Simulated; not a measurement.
# N: band edges against volume, part 3 of 5

How does the volume move the gap of N? The cell was relaxed beforehand at this level; its volume lies 30.6 % under that of the starting entry.

DFT LDA, scalar-relativistic, plane waves, PAW.

So far. Step 3 (Another volume, V/V0 1.06): ELF in the ac plane at fractional y = 0.333, with atoms of N within 0.2 Å of it. It is the smooth field of the valence electrons, not physical close to the nuclei.

**4. Bands over the whole zone, V/V0 1.06**

A mesh of 18×18×6 points at fixed density shows where the extrema lie and feeds the interpolation.

input.yaml

```yaml
crystal:
  lattice:
    - [3.6178707835, -2.506e-07, 0.0]
    - [-1.8089351747, 3.1331681314, 0.0]
    - [0.0, 0.0, 6.8398259582]
  atoms:
    - { symbol: "N", position: [0.3333333333, 0.6666666667, 0.3299805425] }
    - { symbol: "N", position: [0.3333333333, 0.6666666667, 0.1700194575] }
    - { symbol: "N", position: [0.6666666667, 0.3333333333, 0.8299805425] }
    - { symbol: "N", position: [0.6666666667, 0.3333333333, 0.6700194575] }
kpoints:
  mp_grid: { grid: [9, 9, 4] }
  band_path:
    path:
      - [[0.0, 0.0, 0.0], [0.5, 0.0, 0.0], [0.33333333, 0.33333333, 0.0], [0.0, 0.0, 0.0], [0.0, 0.0, 0.5], [0.5, 0.0, 0.5], [0.33333333, 0.33333333, 0.5], [0.0, 0.0, 0.5]]
      - [[0.5, 0.0, 0.5], [0.5, 0.0, 0.0]]
      - [[0.33333333, 0.33333333, 0.5], [0.33333333, 0.33333333, 0.0]]
    npoints: 8
hamiltonian:
  xc: lda
scf:
  occupations: { method: gaussian, width: 0.01 }
  n_extra_bands: 10
output:
  eigenvalues: true
  boltztrap: { nscf_kmesh: [18, 18, 6] }
checkpoint:
  read: start.run
  write: ck
  compress: false
  write_wavefunctions: false
  write_every: 100000
```

Started as:

```console
dft run input.yaml --threads 4 --pin off --max-ram 8192MiB --backend cpu --events-out ev --progress --plain --runs-dir out
```

Numbers of over 12 decimals in the logs are rounded to 6 here.

The program printed:

```text
[...]
Crystal: 4 atoms, lattice volume = 77.532 Å³
Basis set: ecut = 420 eV, 1499 PW (Γ)
Bands: 20, of which v1, the nominal top of the filled ones, is band 10 counted from 1 (9 counted from 0)
Symmetry: 24 space group operations
[...]
k-points: 36 of 324
[...]
SCF iter   1: F=—  HF=-1494.501302 eV  |F-HF|=—  |Δ(HF+E_count)|=         —  Δρ=3.44e-7  dr2=3.36e-11  ethr=3.09e-8  ⟨swp⟩=3.5  Hψ=5911  notcnv=0
eigensolver tolerance schedule: the retry pair's looser diagonalisation over-reported the residual by 183923.59 of it (diagonalisation noise at an unbounded share of the residual, at the tolerance the schedule requests for it); recorded, not acted on — ethr = c·dr2/N_el stays at c = 1.0e-1
[...]
SCF iter   2: F=-1494.501302 eV  HF=-1494.501302 eV  |F-HF|=8.41e-12  |Δ(HF+E_count)|=   1.59e-9  Δρ=1.57e-7  dr2=1.18e-11  ethr=1.00e-12  ⟨swp⟩=5.2  Hψ=2202  notcnv=0
SCF 1 converged in 2 iterations: F = -1494.501302 eV  dr2 = 1.18e-11
[...]
NSCF: frozen V_eff on 75 k-points
[...]
SCF converged after 2 iterations
Free energy (F): -1494.501302 eV
[...]
Internal energy: -1494.501302 eV  (E = F + TS)
E sigma→0 (E₀):  -1494.501302 eV
Fermi energy:    -1.349847 eV
[...]
--- Band table (eV; the first three rows and the last of 36) ---
  k-point 0: bands = [... 6 lower, -6.4697, -6.3813, -6.3813, -4.5941, 3.2451, 3.2451, 3.7727, 3.7727, ... 6 higher]
  k-point 1: bands = [... 6 lower, -6.3995, -6.3995, -6.0379, -4.7994, 3.3183, 3.3183, 3.6906, 3.6906, ... 6 higher]
  k-point 2: bands = [... 6 lower, -6.4428, -6.4428, -5.3420, -5.3420, 3.5012, 3.5012, 3.5012, 3.5012, ... 6 higher]
  k-point 35: bands = [... 6 lower, -6.8818, -6.8818, -5.1842, -5.1842, 2.6432, 2.6432, 2.8637, 2.8637, ... 6 higher]
```

Run time: 2.1 s. Hardware: 4 threads of Arm Neoverse V2, shared host; peak memory 0.4 GiB.

Electronic bands along the path, in eV, zero at the Fermi level of the run; v1 is the highest filled band, c1 the lowest empty one:

| point | v2 | v1 | c1 | c2 | c3 | c4 |
| --- | --- | --- | --- | --- | --- | --- |
| Γ | -5.03 | -3.24 | 4.59 | 4.59 | 5.12 | 5.12 |
| halfway | -4.45 | -3.31 | 3.94 | 4.34 | 4.59 | 5.17 |
| M | -4.06 | -3.48 | 3.27 | 4.13 | 4.26 | 5.18 |
| halfway | -3.94 | -3.54 | 3.27 | 4.08 | 4.25 | 5.05 |
| K | -3.71 | -3.71 | 3.24 | 4.14 | 4.14 | 4.93 |
| halfway | -4.33 | -3.34 | 3.87 | 4.09 | 4.64 | 5.11 |
| Γ | -5.03 | -3.24 | 4.59 | 4.59 | 5.12 | 5.12 |
| halfway | -4.69 | -3.45 | 4.67 | 4.67 | 5.04 | 5.04 |
| A | -3.99 | -3.99 | 4.85 | 4.85 | 4.85 | 4.85 |
| halfway | -3.89 | -3.89 | 4.29 | 4.29 | 4.74 | 4.74 |
| L | -3.86 | -3.86 | 3.79 | 3.79 | 4.63 | 4.63 |
| halfway | -3.85 | -3.85 | 3.87 | 3.87 | 4.45 | 4.45 |
| H | -3.83 | -3.83 | 3.99 | 3.99 | 4.21 | 4.21 |
| halfway | -3.88 | -3.88 | 4.21 | 4.21 | 4.65 | 4.65 |
| A | -3.99 | -3.99 | 4.85 | 4.85 | 4.85 | 4.85 |
| jump to L | -3.86 | -3.86 | 3.79 | 3.79 | 4.63 | 4.63 |
| halfway | -4.03 | -3.60 | 3.43 | 4.13 | 4.28 | 5.01 |
| M | -4.06 | -3.48 | 3.27 | 4.13 | 4.26 | 5.18 |
| jump to H | -3.83 | -3.83 | 3.99 | 3.99 | 4.21 | 4.21 |
| halfway | -3.77 | -3.77 | 3.45 | 4.18 | 4.18 | 4.62 |
| K | -3.71 | -3.71 | 3.24 | 4.14 | 4.14 | 4.93 |

The electronic bands as a text plot (rows in eV):

```
    5.0 |++++++++++++++++++++++++++++++                ++++++   +
    4.5 |+++++++        ++++++++++   ++++++++++   ++++++  +   ++
    4.1 |   ++++++++++++++++           +++    +++++++     +++++++
    3.7 |     +          ++               ++++            +  ++
    3.3 |      ++++++++++                                  ++  ++
    2.8 |
    2.4 |
    2.0 |
    1.6 |
    1.1 |
    0.7 |
    0.3 |
   -0.1 |
   -0.6 |
   -1.0 |
   -1.4 |
   -1.8 |
   -2.3 |
   -2.7 |
   -3.1 |*****             ******
   -3.5 |     *************      *                        ***  **
   -4.0 |       ****** ***        *****************************
   -4.4 |   ****          **     *
   -4.8 |***                *****
         Γ       M   K         Γ   A       L    H       A|L M|H K
```

The path shows an indirect gap of 6.49 eV (valence top at Γ, conduction bottom at K). The least direct gap is 6.75 eV.

**5. Curvature at the band edges, V/V0 1.06**

Central differences along 13 directions give the curvature at each extremum. Two step lengths are used, which the caption names.

input.yaml, the sections that differ from step 4:

```yaml
kpoints:
  mp_grid: { grid: [9, 9, 4] }
output:
  eigenvalues: true
  eigenstates:
    kpoints:
      - [0.333333333, 0.333333333, 0.0]
      - [0.337939749, 0.331030126, 0.0]
      - [0.333333333, 0.337322607, 0.0]
      - [0.333333333, 0.333333333, 0.008708737]
      - [0.336590561, 0.334525562, 0.0]
      - [0.336590562, 0.328883877, 0.0]
      - [0.336590561, 0.331704719, 0.006158007]
      - [0.336590561, 0.331704719, -0.006158007]
      [... 204 more points cut here ...]
# crystal, hamiltonian, scf, checkpoint: as in step 4
```

The program printed:

```text
[...]
Crystal: 4 atoms, lattice volume = 77.532 Å³
Basis set: ecut = 420 eV, 1499 PW (Γ)
Bands: 20, of which v1, the nominal top of the filled ones, is band 10 counted from 1 (9 counted from 0)
Symmetry: 24 space group operations
[...]
k-points: 36 of 324
[...]
SCF iter   2: F=-1494.501302 eV  HF=-1494.501302 eV  |F-HF|=8.41e-12  |Δ(HF+E_count)|=   1.59e-9  Δρ=1.57e-7  dr2=1.18e-11  ethr=1.00e-12  ⟨swp⟩=5.2  Hψ=2202  notcnv=0
SCF 1 converged in 2 iterations: F = -1494.501302 eV  dr2 = 1.18e-11
[...]
SCF converged after 2 iterations
Free energy (F): -1494.501302 eV
[...]
Internal energy: -1494.501302 eV  (E = F + TS)
E sigma→0 (E₀):  -1494.501302 eV
Fermi energy:    -1.349847 eV
[...]
--- Band table (eV; the first three rows and the last of 36) ---
  k-point 0: bands = [... 6 lower, -6.4697, -6.3813, -6.3813, -4.5941, 3.2451, 3.2451, 3.7727, 3.7727, ... 6 higher]
  k-point 1: bands = [... 6 lower, -6.3995, -6.3995, -6.0379, -4.7994, 3.3183, 3.3183, 3.6906, 3.6906, ... 6 higher]
  k-point 2: bands = [... 6 lower, -6.4428, -6.4428, -5.3420, -5.3420, 3.5012, 3.5012, 3.5012, 3.5012, ... 6 higher]
  k-point 35: bands = [... 6 lower, -6.8818, -6.8818, -5.1842, -5.1842, 2.6432, 2.6432, 2.8637, 2.8637, ... 6 higher]
```

Elapsed: 2.3 s, on 4 threads; peak memory 0.45 GiB.

Numbers from this step:

- gap: 6.489 eV
- least direct gap at the extrema: 6.753 eV

Principal masses from central differences at 0.008 and 0.03 1/Å; none where several bands meet, where no mass tensor could be fitted or where the gap at the point is too small for a parabola; further search points (duplicates, points on the flank of a listed extremum, points without a mass tensor) are left out. Band extrema:

| band | point | k1 | k2 | k3 | valleys in the zone | degeneracy | E - E_VBM (eV) | direct gap there (eV) | m1 (m_e) | m2 (m_e) | m3 (m_e) | DOS mass of one valley (m_e) | conductivity mass (m_e) | non-parabolicity (1/eV) |
| --- | --- | --- | --- | --- | --- | --- | --- | --- | --- | --- | --- | --- | --- | --- |
| conduction | K | 0.3333 | 0.3333 | 0 | 2 | 1 | 6.489 | 6.959 | 0.911 | 3.43 | 3.44 | 2.21 | 1.79 | - |
| conduction | M | 0 | -0.5 | 0 | 3 | 1 | 6.515 | 6.753 | 1.18 | 1.21 | 21 | 3.11 | 1.75 | - |
| valence | Γ | 0 | 0 | 0 | 1 | 1 | 0 | 7.839 | 0.956 | 31.9 | 31.9 | 9.91 | 2.7 | - |

Cartesian directions of the cell. Directional masses, by row:

| band | point | branch from the edge | offset from the edge (eV) | m along 100 (m_e) | m along 010 (m_e) | m along 001 (m_e) | m along 110 (m_e) | m along 101 (m_e) | m along 011 (m_e) | m along 111 (m_e) |
| --- | --- | --- | --- | --- | --- | --- | --- | --- | --- | --- |
| conduction | K | 1 | 0 | 3.43 | 3.43 | 0.909 | 3.43 | 1.44 | 1.44 | 1.78 |
| conduction | M | 1 | 0 | 21.1 | 1.21 | 1.18 | 2.29 | 2.24 | 1.2 | 1.75 |
| valence | Γ | 1 | 0 | 31.9 | 31.9 | 0.956 | 31.9 | 1.86 | 1.86 | 2.71 |

Band alignment, in eV, zero at the valence-band maximum:

|  | energy (eV) |
| --- | --- |
| conduction K | 6.49 |
| conduction M | 6.51 |
| conduction general | 6.52 |
| valence Γ | 0.00 |

At V/V0 = 1.06 the gap is 6.49 eV, from Γ to K.

**6. Another volume, V/V0 1.03**

The next volume of the series.

The cell differs from the one that the last finished run ended in (a 3.618 → 3.544 Å, b 3.618 → 3.544 Å, c 6.840 → 6.927 Å).

input.yaml

```yaml
crystal:
  lattice:
    - [3.5436763377, -2.455e-07, 0.0]
    - [-1.7718379563, 3.068913854, 0.0]
    - [0.0, 0.0, 6.9274662102]
  atoms:
    - { symbol: "N", position: [0.3333333333, 0.6666666667, 0.3297478716] }
    - { symbol: "N", position: [0.3333333333, 0.6666666667, 0.1702521284] }
    - { symbol: "N", position: [0.6666666667, 0.3333333333, 0.8297478716] }
    - { symbol: "N", position: [0.6666666667, 0.3333333333, 0.6702521284] }
kpoints:
  mp_grid: { grid: [9, 9, 4] }
hamiltonian:
  xc: lda
scf:
  occupations: { method: gaussian, width: 0.02 }
output:
  forces: true
  stress: true
  eigenvalues: true
  write_density: true
  write_potential: true
  elf: true
  volumetric_format: npy
relax:
  adjacent_minimum: "off"
  f_tol: 0.001
  max_steps: 60
  cell: { stress_tol: 0.02, fix: [volume] }
```

The program printed:

```text
[...]
Crystal: 4 atoms, lattice volume = 75.338 Å³
Basis set: ecut = 420 eV, 1469 PW (Γ)
Bands: 14, of which v1, the nominal top of the filled ones, is band 10 counted from 1 (9 counted from 0)
Symmetry: 24 space group operations
[...]
k-points: 36 of 324
[...]
--- Relaxed structure (13 steps of the walk, 12 accepted, 5 SCFs on fresh bases) ---
[...]
cell:  # Å, volume = 75.3378 Å³
    - [3.560591, -2.466374640016076e-7, 0.0]
    - [-1.780295, 3.083562, 0.0]
    - [0.0, 0.0, 6.861804]
  atoms:
    - { symbol: N, position: [0.333333, 0.666667, 0.329724] }
    - { symbol: N, position: [0.333333, 0.666667, 0.170276] }
    - { symbol: N, position: [0.666667, 0.333333, 0.829724] }
    - { symbol: N, position: [0.666667, 0.333333, 0.670276] }
[key lines of the parts left out:]
SCF converged after 4 iterations
Free energy (F): -1494.503339 eV
Fermi energy:    -1.213502 eV
P = ⅓ Tr σ = -0.1091 GPa (-1.091 kbar)
```

Elapsed: 7.5 s, on 4 threads; peak memory 0.41 GiB.

The steps of the relaxation:

| step | energy less that of the first step (eV) | largest force component (eV/Å) | pressure (GPa) | volume (Å³) |
| --- | --- | --- | --- | --- |
| 1 | 0.0000 | 1.5146 | -2.50 | 75.34 |
| 2 | -0.0165 | 0.1318 | 0.07 | 75.34 |
| 3 | -0.0166 | 0.0038 | -0.14 | 75.34 |
| 4 | -0.0166 | 0.0087 | -0.15 | 75.34 |
| 5 | -0.0166 | 0.0068 | -0.15 | 75.34 |
| 6 | -0.0166 | 0.0554 | -0.05 | 75.34 |
| 7 | -0.0166 | 0.0001 | -0.14 | 75.34 |
| 8* | -0.0163 | 0.0010 | -0.14 | 75.34 |
| 9 | -0.0160 | 0.0016 | -0.13 | 75.34 |
| 10 | -0.0160 | 0.0001 | -0.13 | 75.34 |
| 11* | -0.0167 | 0.0015 | -0.13 | 75.34 |
| 12 | -0.0165 | 0.0009 | -0.12 | 75.34 |
| 13* | -0.0168 | 0.0001 | -0.12 | 75.34 |
| 14 | -0.0167 | 0.0018 | -0.11 | 75.34 |
| 15 | -0.0167 | 0.0001 | -0.11 | 75.34 |
| 16* | -0.0169 | 0.0008 | -0.11 | 75.34 |
| 17 | -0.0168 | 0.0000 | -0.11 | 75.34 |
| 18* | -0.0169 | 0.0003 | -0.11 | 75.34 |

Relaxation steps marked * repeat the geometry before them on a plane-wave basis chosen anew for their cell, so energy and pressure can jump there. Relaxation step 6 was tried and not accepted.

The run keeps the 24 symmetry operations that it works with, so distortions that break them were not tested.

| conventional cell, symmetrised | before | after | change |
| --- | --- | --- | --- |
| a (Å) | 3.544 | 3.561 | +0.5 % |
| b (Å) | 3.544 | 3.561 | +0.5 % |
| c (Å) | 6.927 | 6.862 | -0.9 % |
| volume (Å³/atom) | 18.83 | 18.83 | +0.0 % |

Final coordinates:

```xyz
4
Lattice="3.5606 0.0000 0.0000 -1.7803 3.0836 0.0000 0.0000 0.0000 6.8618" Properties=species:S:1:pos:R:3 pbc="T T T"
N     0.0000    2.0557    2.2625
N     0.0000    2.0557    1.1684
N     1.7803    1.0279    5.6934
N     1.7803    1.0279    4.5993
```

The relaxation ends with a largest force component of 2.6e-4 eV/Å.

**7. Bands over the whole zone, V/V0 1.03**

input.yaml

```yaml
crystal:
  lattice:
    - [3.560591112, -2.466e-07, 0.0]
    - [-1.7802953424, 3.0835624788, 0.0]
    - [0.0, 0.0, 6.8618039663]
  atoms:
    - { symbol: "N", position: [0.3333333333, 0.6666666667, 0.3297235733] }
    - { symbol: "N", position: [0.3333333333, 0.6666666667, 0.1702764267] }
    - { symbol: "N", position: [0.6666666667, 0.3333333333, 0.8297235733] }
    - { symbol: "N", position: [0.6666666667, 0.3333333333, 0.6702764267] }
kpoints:
  mp_grid: { grid: [9, 9, 4] }
  band_path:
    path:
      - [[0.0, 0.0, 0.0], [0.5, 0.0, 0.0], [0.33333333, 0.33333333, 0.0], [0.0, 0.0, 0.0], [0.0, 0.0, 0.5], [0.5, 0.0, 0.5], [0.33333333, 0.33333333, 0.5], [0.0, 0.0, 0.5]]
      - [[0.5, 0.0, 0.5], [0.5, 0.0, 0.0]]
      - [[0.33333333, 0.33333333, 0.5], [0.33333333, 0.33333333, 0.0]]
    npoints: 8
hamiltonian:
  xc: lda
scf:
  occupations: { method: gaussian, width: 0.01 }
  n_extra_bands: 10
output:
  eigenvalues: true
  boltztrap: { nscf_kmesh: [18, 18, 6] }
checkpoint:
  read: start.run
  write: ck
  compress: false
  write_wavefunctions: false
  write_every: 100000
```

The program printed:

```text
[...]
Crystal: 4 atoms, lattice volume = 75.338 Å³
Basis set: ecut = 420 eV, 1469 PW (Γ)
Bands: 20, of which v1, the nominal top of the filled ones, is band 10 counted from 1 (9 counted from 0)
Symmetry: 24 space group operations
[...]
k-points: 36 of 324
[...]
--- Band table (eV; the first three rows and the last of 36) ---
  k-point 0: bands = [... 6 lower, -6.3174, -6.1989, -6.1989, -4.4456, 3.4461, 3.4461, 3.9579, 3.9579, ... 6 higher]
  k-point 1: bands = [... 6 lower, -6.2164, -6.2164, -5.9216, -4.6543, 3.5173, 3.5173, 3.8791, 3.8791, ... 6 higher]
  k-point 2: bands = [... 6 lower, -6.2585, -6.2585, -5.2079, -5.2079, 3.6948, 3.6948, 3.6948, 3.6948, ... 6 higher]
  k-point 35: bands = [... 6 lower, -6.7522, -6.7522, -5.0216, -5.0216, 2.7719, 2.7719, 2.9940, 2.9940, ... 6 higher]
[key lines of the parts left out:]
SCF converged after 2 iterations
Free energy (F): -1494.503339 eV
Fermi energy:    -1.213488 eV
```

The job ended after 2 s (4 threads; peak memory 0.4 GiB; 7.4 s of CPU time).

**8. Curvature at the band edges, V/V0 1.03**

input.yaml, the sections that differ from step 7:

```yaml
kpoints:
  mp_grid: { grid: [9, 9, 4] }
output:
  eigenvalues: true
  eigenstates:
    kpoints:
      - [0.0, -0.5, 0.0]
      - [0.004533485, -0.502266742, 0.0]
      - [0.0, -0.496073886, 0.0]
      - [0.0, -0.5, 0.00873672]
      - [0.003205658, -0.498826647, 0.0]
      - [0.003205658, -0.504379011, 0.0]
      - [0.003205658, -0.501602829, 0.006177794]
      - [0.003205658, -0.501602829, -0.006177794]
      [... 204 more points cut here ...]
# crystal, hamiltonian, scf, checkpoint: as in step 7
```

The program printed:

```text
[...]
Crystal: 4 atoms, lattice volume = 75.338 Å³
Basis set: ecut = 420 eV, 1469 PW (Γ)
Bands: 20, of which v1, the nominal top of the filled ones, is band 10 counted from 1 (9 counted from 0)
Symmetry: 24 space group operations
[...]
k-points: 36 of 324
[...]
--- Band table (eV; the first three rows and the last of 36) ---
  k-point 0: bands = [... 6 lower, -6.3174, -6.1989, -6.1989, -4.4456, 3.4461, 3.4461, 3.9579, 3.9579, ... 6 higher]
  k-point 1: bands = [... 6 lower, -6.2164, -6.2164, -5.9216, -4.6543, 3.5173, 3.5173, 3.8791, 3.8791, ... 6 higher]
  k-point 2: bands = [... 6 lower, -6.2585, -6.2585, -5.2079, -5.2079, 3.6948, 3.6948, 3.6948, 3.6948, ... 6 higher]
  k-point 35: bands = [... 6 lower, -6.7522, -6.7522, -5.0216, -5.0216, 2.7719, 2.7719, 2.9940, 2.9940, ... 6 higher]
[key lines of the parts left out:]
SCF converged after 2 iterations
Free energy (F): -1494.503339 eV
Fermi energy:    -1.213488 eV
```

Run time: 2.3 s. Hardware: 4 threads; peak memory 0.44 GiB; 8.7 s of CPU time.

At V/V0 = 1.03 the gap is 6.46 eV, from Γ to M, against 6.49 eV (Γ to K) at 1.06.

**9. Another volume, V/V0 0.97**

The next volume of the series.

The cell differs from the one that the last finished run ended in (a 3.561 → 3.473 Å, b 3.561 → 3.473 Å, c 6.862 → 6.790 Å).

input.yaml

```yaml
crystal:
  lattice:
    - [3.4734859926, -2.406e-07, 0.0]
    - [-1.7367427879, 3.0081272296, 0.0]
    - [0.0, 0.0, 6.7902524249]
  atoms:
    - { symbol: "N", position: [0.3333333333, 0.6666666667, 0.3297478716] }
    - { symbol: "N", position: [0.3333333333, 0.6666666667, 0.1702521284] }
    - { symbol: "N", position: [0.6666666667, 0.3333333333, 0.8297478716] }
    - { symbol: "N", position: [0.6666666667, 0.3333333333, 0.6702521284] }
kpoints:
  mp_grid: { grid: [9, 9, 4] }
hamiltonian:
  xc: lda
scf:
  occupations: { method: gaussian, width: 0.02 }
output:
  forces: true
  stress: true
  eigenvalues: true
relax:
  adjacent_minimum: "off"
  f_tol: 0.001
  max_steps: 60
  cell: { stress_tol: 0.02, fix: [volume] }
```

The program printed:

```text
[...]
Crystal: 4 atoms, lattice volume = 70.949 Å³
Basis set: ecut = 420 eV, 1373 PW (Γ)
Bands: 14, of which v1, the nominal top of the filled ones, is band 10 counted from 1 (9 counted from 0)
Symmetry: 24 space group operations
[...]
k-points: 36 of 324
[...]
--- Relaxed structure (8 steps of the walk, 6 accepted, 2 SCFs on fresh bases) ---
[...]
cell:  # Å, volume = 70.9492 Å³
    - [3.456779, -2.394624316920706e-7, 0]
    - [-1.728389, 2.993658, 0]
    - [0, 0, 6.856048]
  atoms:
    - { symbol: N, position: [0.333333, 0.666667, 0.329786] }
    - { symbol: N, position: [0.333333, 0.666667, 0.170214] }
    - { symbol: N, position: [0.666667, 0.333333, 0.829786] }
    - { symbol: N, position: [0.666667, 0.333333, 0.670214] }
[key lines of the parts left out:]
SCF converged after 3 iterations
Free energy (F): -1494.502668 eV
Fermi energy:    -0.916314 eV
P = ⅓ Tr σ = 0.1415 GPa (1.415 kbar)
```

Wall time 4 s (4 threads); peak memory 0.41 GiB; 14 s of CPU time.

Relaxation path:

| step | energy less that of the first step (eV) | largest force component (eV/Å) | pressure (GPa) | volume (Å³) |
| --- | --- | --- | --- | --- |
| 1 | 0.0000 | 1.6713 | 2.89 | 70.95 |
| 2 | -0.0182 | 0.1938 | -0.16 | 70.95 |
| 3 | -0.0186 | 0.0130 | 0.13 | 70.95 |
| 4 | -0.0187 | 0.0166 | 0.17 | 70.95 |
| 5 | -0.0187 | 0.0001 | 0.14 | 70.95 |
| 6* | -0.0180 | 0.0032 | 0.15 | 70.95 |
| 7 | -0.0179 | 0.1041 | -0.03 | 70.95 |
| 8 | -0.0180 | 0.0069 | 0.13 | 70.95 |
| 9 | -0.0180 | 0.0001 | 0.14 | 70.95 |
| 10* | -0.0180 | 0.0001 | 0.14 | 70.95 |

Relaxation steps marked * repeat the geometry before them on a plane-wave basis chosen anew for their cell, so energy and pressure can jump there. Relaxation steps 7, 8 were tried and not accepted.

The run keeps the 24 symmetry operations that it works with, so distortions that break them were not tested.

| conventional cell, symmetrised | before | after | change |
| --- | --- | --- | --- |
| a (Å) | 3.473 | 3.457 | -0.5 % |
| b (Å) | 3.473 | 3.457 | -0.5 % |
| c (Å) | 6.790 | 6.856 | +1.0 % |
| volume (Å³/atom) | 17.74 | 17.74 | +0.0 % |

Final coordinates:

```
N
1.0
     3.45678    0.00000    0.00000
    -1.72839    2.99366    0.00000
     0.00000    0.00000    6.85605
N
4
Direct
  0.33333 0.66667 0.32979
  0.33333 0.66667 0.17021
  0.66667 0.33333 0.82979
  0.66667 0.33333 0.67021
```

The relaxation ends with a largest force component of 8.7e-5 eV/Å.

[end of part 3 of 5]

[Launcher and loader lines and one remark on files are left out of these logs.]

[Logs are printed without paths, hosts, clocks, repeated set-up lines and the standing remarks that a program may print on its own settings, such as how far it seeks lower states.]

[Hosts, paths, dates, database ids (printed as entryN), source tags and the programs' standing remarks are cut or masked in the printed files.]
